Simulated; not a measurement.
## NMR shift of metallic In from a Zeeman field

Wanted: spin susceptibility and spin part of the Knight shift of In, from the response to a Zeeman field.

Program: an electronic-structure code. Level of theory: DFT, PBE, plane-wave PAW, default files (PAW set soft_2), collinear spin, scalar-relativistic. Results are calculated unless marked as measured.

## 1. The starting structure

The structure is tetragonal, space group I4/mmm (No. 139). The conventional cell has a = 3.251 Å, b = 3.251 Å, c = 4.947 Å, α = 90.00°, β = 90.00°, γ = 90.00°. Nearest to In lie 12 In at 3.25 to 3.38 Å.

The cell is an entry of the Crystallography Open Database; it need not be the form that is stable at ambient conditions.

## 2. Applying a field to the spins

A field acting on the spins alone polarises the electrons at the Fermi level, and through exchange the cores. The spin density that this leaves at a nucleus gives the contact field (2μ₀/3) μB ρ_s, and its ratio to B is the isotropic contact shift K; the spin-dipolar anisotropy is not included. The field, 400 T, is far above laboratory fields so that the moment stands clear of numerical noise; it splits the spins by 46 meV, against a smearing of 50 meV. The net moment comes from states near the Fermi level, so the mesh must be dense.

input.yaml reads:

```yaml
crystal:
  lattice:
    - [-1.62547, 1.62547, 2.4737]
    - [1.62547, -1.62547, 2.4737]
    - [1.62547, 1.62547, -2.4737]
  atoms:
    - { symbol: In, position: [0.0, 0.0, 0.0] }
kpoints:
  mp_grid: { grid: [28, 28, 28] }
scf:
  lower_state_search: "off"
  occupations: { method: fermi_dirac, width: 0.05 }
  convergence: { dr2_threshold: 1.0e-10 }
hamiltonian:
  xc: pbe
output:
  efg: { contact_densities: true, quadrupole_moments_barn: { In: 0.772 } }
  forces: true
  dos: { de: 0.02 }
  write_density: true
  write_potential: true
  elf: true
  volumetric_format: npy
magnetization:
  spin_polarized: true
  magnetic_field: 400
```

Launch:

```sh
$ dft run input.yaml --threads 2 --pin off --max-ram 4096MiB --backend cpu --events-out ev --progress --plain --runs-dir out
```

Numbers of over 12 decimals in the logs are rounded to 6 here.

Log:

```text
[a pick of lines, long numbers rounded; other set-up, energy and force rows are left out]
Functional definition: PBE
Basis set: ecut = 420 eV, 533 PW (Γ), exchange–correlation on 48×48×48 points (8 copies of the dense FFT grid, shifted against one another)
Symmetry: 16 space group operations
k-points: 1639 of 21952
SCF iter   1: F=—  HF=-5597.342555 eV  |F-HF|=—  |Δ(HF+E_count)|=         —  Δρ=1.57e-2 (↑1.52e-2 ↓1.57e-2)  dr2=6.80e-2  dr2_m=4.56e-2  M=0.710 μB ∫|m|=0.710 μB  ethr=5.53e-4  ⟨swp⟩=1.0  Hψ=267289  notcnv=0
SCF iter   2: F=—  HF=-5597.771369 eV  |F-HF|=—  |Δ(HF+E_count)|=         —  Δρ=1.39e-2 (↑1.39e-2 ↓1.21e-2)  dr2=7.11e-2  dr2_m=2.86e-2  M=0.157 μB ∫|m|=0.170 μB  β_m=0.30  ethr=5.23e-4  ⟨swp⟩=2.9  Hψ=57801  notcnv=0
preconditioner: auto → none  [metal: Δε(μ)=0.003 eV  Ē_g=19.388 eV  σ=0.050 eV  W_gap=0.02  n_scr=8 (ndim 8)  ℏωp=26.2 eV  f_vac=0.000  D(μ)=0.46/eV (n_scr^D=0)  sad-step TF]
SCF iter   3: F=—  HF=-5597.796681 eV  |F-HF|=—  |Δ(HF+E_count)|=   2.53e-2  Δρ=1.04e-2 (↑1.04e-2 ↓9.38e-3)  dr2=3.97e-2  dr2_m=1.61e-2  M=0.122 μB ∫|m|=0.133 μB  β_m=0.30  ethr=5.23e-4  ⟨swp⟩=1.9  Hψ=54256  notcnv=0  defer=675
SCF iter   4: F=—  HF=-5597.810795 eV  |F-HF|=—  |Δ(HF+E_count)|=   1.41e-2  Δρ=6.73e-3 (↑6.73e-3 ↓6.56e-3)  dr2=2.88e-3  dr2_m=9.21e-3  M=0.096 μB ∫|m|=0.103 μB  β_m=0.30  ethr=3.05e-4  ⟨swp⟩=2.4  Hψ=71570  notcnv=0  defer=987
SCF iter   5: F=—  HF=-5597.839386 eV  |F-HF|=—  |Δ(HF+E_count)|=         —  Δρ=4.13e-4 (↑3.68e-4 ↓4.13e-4)  dr2=1.04e-4  dr2_m=1.10e-5  M=0.011 μB ∫|m|=0.011 μB  β_m=1.00  ethr=2.22e-5  ⟨swp⟩=7.9  Hψ=229436  notcnv=0  defer=946
SCF iter   6: F=—  HF=-5597.839379 eV  |F-HF|=—  |Δ(HF+E_count)|=   7.14e-6  Δρ=2.28e-4 (↑2.28e-4 ↓2.14e-4)  dr2=4.14e-5  dr2_m=6.03e-7  M=0.013 μB ∫|m|=0.013 μB  β_m=1.00  ethr=7.97e-7  ⟨swp⟩=1.0  Hψ=62283  notcnv=0  defer=945
SCF iter   7: F=—  HF=-5597.839354 eV  |F-HF|=—  |Δ(HF+E_count)|=   2.45e-5  Δρ=6.56e-5 (↑6.13e-5 ↓6.56e-5)  dr2=2.09e-6  dr2_m=3.33e-8  M=0.014 μB ∫|m|=0.014 μB  β_m=0.30  ethr=3.19e-7  ⟨swp⟩=2.2  Hψ=56575  notcnv=0  defer=945
SCF iter   8: F=—  HF=-5597.839354 eV  |F-HF|=—  |Δ(HF+E_count)|=   4.45e-7  Δρ=4.40e-5 (↑4.23e-5 ↓4.40e-5)  dr2=1.01e-6  dr2_m=1.94e-8  M=0.014 μB ∫|m|=0.014 μB  β_m=0.58  ethr=1.61e-8  ⟨swp⟩=2.0  Hψ=52416  notcnv=0  defer=945
SCF iter   9: F=—  HF=-5597.839354 eV  |F-HF|=—  |Δ(HF+E_count)|=   3.31e-8  Δρ=8.65e-6 (↑8.46e-6 ↓8.65e-6)  dr2=3.57e-8  dr2_m=1.42e-9  M=0.014 μB ∫|m|=0.014 μB  β_m=0.58  ethr=7.77e-9  ⟨swp⟩=3.0  Hψ=56410  notcnv=0  defer=945
SCF iter  10: F=—  HF=-5597.839354 eV  |F-HF|=—  |Δ(HF+E_count)|=   2.94e-8  Δρ=1.66e-6 (↑1.66e-6 ↓1.57e-6)  dr2=8.96e-10  dr2_m=2.14e-10  M=0.014 μB ∫|m|=0.014 μB  β_m=0.79  ethr=2.75e-10  ⟨swp⟩=2.9  Hψ=57001  notcnv=0  defer=945
SCF iter  11: F=-5597.839354 eV  HF=-5597.839354 eV  |F-HF|=1.73e-11  |Δ(HF+E_count)|=   1.73e-9  Δρ=1.44e-7 (↑1.44e-7 ↓1.39e-7)  dr2=4.60e-13  dr2_m=4.61e-12  M=0.014 μB ∫|m|=0.014 μB  β_m=0.90  ethr=1.00e-12  ⟨swp⟩=5.6  Hψ=174994  notcnv=0
SCF iter  12: F=-5597.839354 eV  HF=-5597.839354 eV  |F-HF|=1.82e-12  |Δ(HF+E_count)|=  2.27e-11  Δρ=4.76e-8 (↑4.76e-8 ↓4.44e-8)  dr2=4.40e-14  dr2_m=4.92e-13  M=0.014 μB ∫|m|=0.014 μB  β_m=0.95  ethr=1.00e-12  ⟨swp⟩=4.0  Hψ=129373  notcnv=0
SCF iter  13: F=-5597.839354 eV  HF=-5597.839354 eV  |F-HF|=3.64e-12  |Δ(HF+E_count)|=  3.64e-12  Δρ=1.38e-9 (↑1.33e-9 ↓1.38e-9)  dr2=2.83e-17  dr2_m=4.17e-16  M=0.014 μB ∫|m|=0.014 μB  ethr=1.00e-12  ⟨swp⟩=3.9  Hψ=118152  notcnv=0
SCF converged after 13 iterations
Magnetization: 0.0139 μB (6.5070 up, 6.4930 down)
Absolute magnetization: 0.0139 μB (∫|ρ↑−ρ↓|, with the PAW one-centre terms)
Per-site moments (μB) at R_I (Å): [(0.00798119, 1.34101275)]
Free energy (F): -5597.839354 eV
Fermi energy:    10.278805 eV
--- Forces (eV/Å), atoms counted from 1 ---
--- PAW observables at the nuclei: V_zz in 10²¹ V/m², potentials from the cell's mean, atoms counted from 1 ---
  atom   1  In V_zz =    +2.008734   η = 0.0000   by run symmetry: allowed   C_q = +37.4968 MHz
            electrostatic potential = -7940.397266 V   contact ρ = 1133079.485198 e/Å³   contact ρ_s (e/Å³): all electrons +0.497985, valence +0.492591
--- Band table (eV; the first three rows and the last of 3278) ---
  k-point 0 ↑: bands = ["-4.4646", "-4.3585", "-4.3585", "-4.2773", "-4.1734", "0.6900", "20.7878", "20.7878", "20.9623", "21.8059", "24.1823"]
  k-point 1 ↑: bands = ["-4.4590", "-4.3615", "-4.3552", "-4.2757", "-4.1758", "0.7290", "20.4985", "20.6309", "20.6752", "21.5956", "24.5107"]
  k-point 2 ↑: bands = ["-4.4426", "-4.3704", "-4.3453", "-4.2716", "-4.1825", "0.8462", "19.8377", "20.0238", "20.2226", "21.1313", "25.2656"]
  k-point 1638 ↓: bands = ["-4.5908", "-4.4691", "-4.0222", "-3.9905", "-3.9905", "7.3725", "7.6250", "15.0330", "15.0330", "18.4844", "18.4968"]
```

Wall time 1.8 min (2 threads of Arm Neoverse N1, shared host); peak memory 1 GiB; 3.1 min of CPU time.

The moment is 0.0139 μB a cell, a spin susceptibility of 19.4 × 10⁻⁶ emu per mole of atoms. With 7.769 T for 1 e/Å³:

```csv
site,nucleus,contact shift (ppm),from valence states,rest (mostly cores)
In,115In,9670,9570,105
```

The split depends on the files: semicore shells that they treat as valence count in the first part.

## 3. Is the response linear?

The shift is a ratio that holds only while the moment grows in step with the field, so the field is doubled.

Changes to input.yaml since step 2:

```diff
@@ -18,9 +18,4 @@
   forces: true
-  dos: { de: 0.02 }
-  write_density: true
-  write_potential: true
-  elf: true
-  volumetric_format: npy
 magnetization:
   spin_polarized: true
-  magnetic_field: 400
+  magnetic_field: 800
```

Log:

```text
[a pick of lines, long numbers rounded; other set-up, energy and force rows are left out]
[...]
Basis set: ecut = 420 eV, 533 PW (Γ), exchange–correlation on 48×48×48 points (8 copies of the dense FFT grid, shifted against one another)
Symmetry: 16 space group operations
k-points: 1639 of 21952
[...]
SCF converged after 13 iterations
Magnetization: 0.0276 μB (6.5138 up, 6.4862 down)
Absolute magnetization: 0.0276 μB (∫|ρ↑−ρ↓|, with the PAW one-centre terms)
Per-site moments (μB) at R_I (Å): [(0.015808, 1.34101275)]
Free energy (F): -5597.839835 eV
Fermi energy:    10.278061 eV
--- Forces (eV/Å), atoms counted from 1 ---
[...]
atom   1  In V_zz =    +2.002130   η = 0.0000   by run symmetry: allowed   C_q = +37.3735 MHz
[...]
```

Run time: 91 s. Hardware: 2 threads; peak memory 1 GiB; 2.7 min of CPU time.

The moment goes from 0.0139 to 0.0276 μB, a factor of 1.98, and the shift of In from 9670 to 9570 ppm. The response is linear on all sites, to 3 % of the larger of shift and valence part or 3 ppm; the largest move is -102 ppm, on In.

## 4. How settled the numbers are

Each row names what differs in the settings from the first run, the PAW files staying the same unless named (PBE, default files (PAW set soft_2), mesh 28×28×28, fermi dirac smearing of 0.05 eV, cutoff 420 eV, 400 T). Shifts in ppm; times on 2 threads of Arm Neoverse N1, shared host.

```csv
run,time,χ_s (10⁻⁶ emu/mol),In
first run,1.8 min,19.4,9670
mesh 35×35×35,2.9 min,17.4,8480
fermi dirac 0.2 eV,86 s,18.7,8350
fermi dirac 0.025 eV,87 s,21.0,10400
volume × 0.960,95 s,19.3,10300
```

## 5. What came out

| Item | Value |
| --- | --- |
| 115In contact shift | 9670 ppm |
| spin susceptibility | 19.4 × 10⁻⁶ emu per mole of atoms |

What this shows: The spin part of the Knight shift is 9670 ppm on In in the first run. Widening the smearing to 0.2 eV changes the shift of In by -14 %. The finer mesh 35×35×35 changes the shift of In by -12 %; at least one site moves by over 5 %, so the first run is not converged in the mesh. Narrowing the smearing to 0.025 eV on the same mesh changes the shift of In by +8 %; a narrower smearing also needs a finer mesh, so this mixes a real change with noise. Over the rows of this table on the first cell the shift spans 8350 to 10400 ppm on In. 2 further runs of this session (failed, refused or on trial settings) are not shown. The orbital shift is left out. Spin-orbit coupling is missing.

[Logs are printed without paths, hosts, clocks, repeated set-up lines and the standing remarks that a program may print on its own settings, such as how far it seeks lower states.]

[Hosts, paths, dates, database ids (printed as entryN), source tags and the programs' standing remarks are cut or masked in the printed files.]
